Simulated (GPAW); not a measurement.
Consider BaO (P6_3/mmc).

```cif
data_structure
_symmetry_space_group_name_H-M 'P 1'
_symmetry_Int_Tables_number 1
_cell_length_a 3.8186
_cell_length_b 3.8186
_cell_length_c 6.6542
_cell_angle_alpha 90.000
_cell_angle_beta 90.000
_cell_angle_gamma 120.000
_cell_volume 84.03
loop_
_atom_site_label
_atom_site_type_symbol
_atom_site_fract_x
_atom_site_fract_y
_atom_site_fract_z
_atom_site_occupancy
Ba1 Ba 0.66667 0.33333 0.75000 1
Ba2 Ba 0.33333 0.66667 0.25000 1
O3 O 0.00000 0.00000 0.00000 1
O4 O 0.00000 0.00000 0.50000 1
```

Absorber: atom 3, with 6 Ba at 2.76 Å (octahedral, site symmetry -3m). Method: GPAW, LDA, full core hole (charged cell), 12-atom cell with 6.6 Å between holes, 4×4×3 k points, dipole transitions, Gaussian full width 0.9 eV up to 4 eV, rising linearly to 3.5 eV at 25 eV.

Question: Predict the near-edge structure at the O K edge.

Main maxima up to 24 eV above the zero (height): 2.4 eV (1.96), 4.5 eV (1.81), 10.7 eV (0.93), 14.0 eV (1.09) and 21.4 eV (1.05). A K edge sees empty p states on the absorber. The total-energy difference plus the lowest empty eigenvalue puts the zero at 533.31 eV. One term is added: -8.83 eV, since the hole is spin-paired here and a spin-polarised one costs that much less in the free atom (computed apart). The photon energy is then 524.48 eV. The functional and the charged cell's background leave an error in such absolute values: in the free atom LDA prices this hole 4.1 eV below PBE (computed apart), and PBE is itself good to a few eV.

The O K spectrum (energy from the lowest empty level; intensity scaled to a mean of 1 over the first 20 eV; polarised curves are means over the symmetry-equivalent atoms):

```csv
E (eV),isotropic,ε ⊥ c,ε ∥ c
-2.0,0.00,0.00,0.00
-1.4,0.00,0.00,0.00
-0.8,0.00,0.00,0.00
-0.2,0.01,0.00,0.03
0.4,0.17,0.04,0.41
1.0,0.51,0.26,1.01
1.6,1.16,1.16,1.17
2.2,1.91,2.39,0.95
2.8,1.75,2.28,0.69
3.4,1.54,1.60,1.44
4.0,1.73,1.58,2.02
4.6,1.80,1.70,2.01
5.2,1.57,1.54,1.63
5.8,1.24,1.09,1.54
6.4,0.93,0.81,1.18
7.0,0.78,0.63,1.09
7.6,0.61,0.46,0.91
8.2,0.55,0.41,0.83
8.8,0.69,0.59,0.89
9.4,0.83,0.83,0.83
10.0,0.90,0.97,0.75
10.6,0.93,1.01,0.78
11.2,0.92,0.96,0.82
11.8,0.87,0.91,0.81
12.4,0.87,0.91,0.79
13.0,0.95,1.00,0.86
13.6,1.06,1.09,1.00
14.2,1.08,1.10,1.06
14.8,1.00,1.02,0.97
15.4,0.92,0.94,0.87
16.0,0.91,0.94,0.85
16.6,0.93,0.98,0.82
17.2,0.89,0.96,0.73
17.8,0.80,0.89,0.61
18.4,0.73,0.81,0.57
19.0,0.73,0.78,0.64
19.6,0.81,0.82,0.79
20.2,0.93,0.90,0.98
20.8,1.02,0.96,1.13
21.4,1.05,0.97,1.20
22.0,1.02,0.95,1.16
22.6,0.94,0.90,1.04
23.2,0.86,0.84,0.90
23.8,0.79,0.80,0.78
24.4,0.75,0.76,0.71
25.0,0.72,0.73,0.70
25.6,0.71,0.70,0.74
26.2,0.71,0.67,0.79
26.8,0.73,0.66,0.86
27.4,0.75,0.66,0.92
28.0,0.77,0.68,0.96
28.6,0.79,0.70,0.96
29.2,0.79,0.72,0.93
29.8,0.78,0.73,0.87
30.4,0.76,0.74,0.79
```

The mesh is coarse (0.31 Å⁻¹ between points), so small maxima may be mesh ripples. The structure is a computed Materials Project entry and may be a hypothetical form.

Measured cost of the runs behind these results (GPAW, LDA, BaO, cutoff 500 eV), all on 2 MPI ranks of Arm Neoverse N1, shared host:

| run | atoms | k-mesh | spectrum's k-mesh | empty bands | core hole | wall time |
| --- | --- | --- | --- | --- | --- | --- |
| SCF | 4 | 8×8×4 | – | – | – | 62 s |
| core-level spectrum | 12 | 3×3×3 | 4×4×3 | 153 | FCH | 19 min |

[Banner, clock and machine lines of the logs are left out without a mark of their own.]

[Logs are printed without paths, hosts, clocks, repeated set-up lines and the standing remarks that a program may print on its own settings, such as how far it seeks lower states.]

[Hosts, paths, dates, database ids (printed as entryN), source tags and the programs' standing remarks are cut or masked in the printed files.]

[Lists of maxima count a maximum above −3 eV only where it reaches 4 % of the highest in the window and stands out from its surroundings by 2 % of it (1.5 % where it reaches 55 %); shoulders and weaker maxima are passed over, and of the rest the first, up to two pre-edge ones and the few strongest are named.]
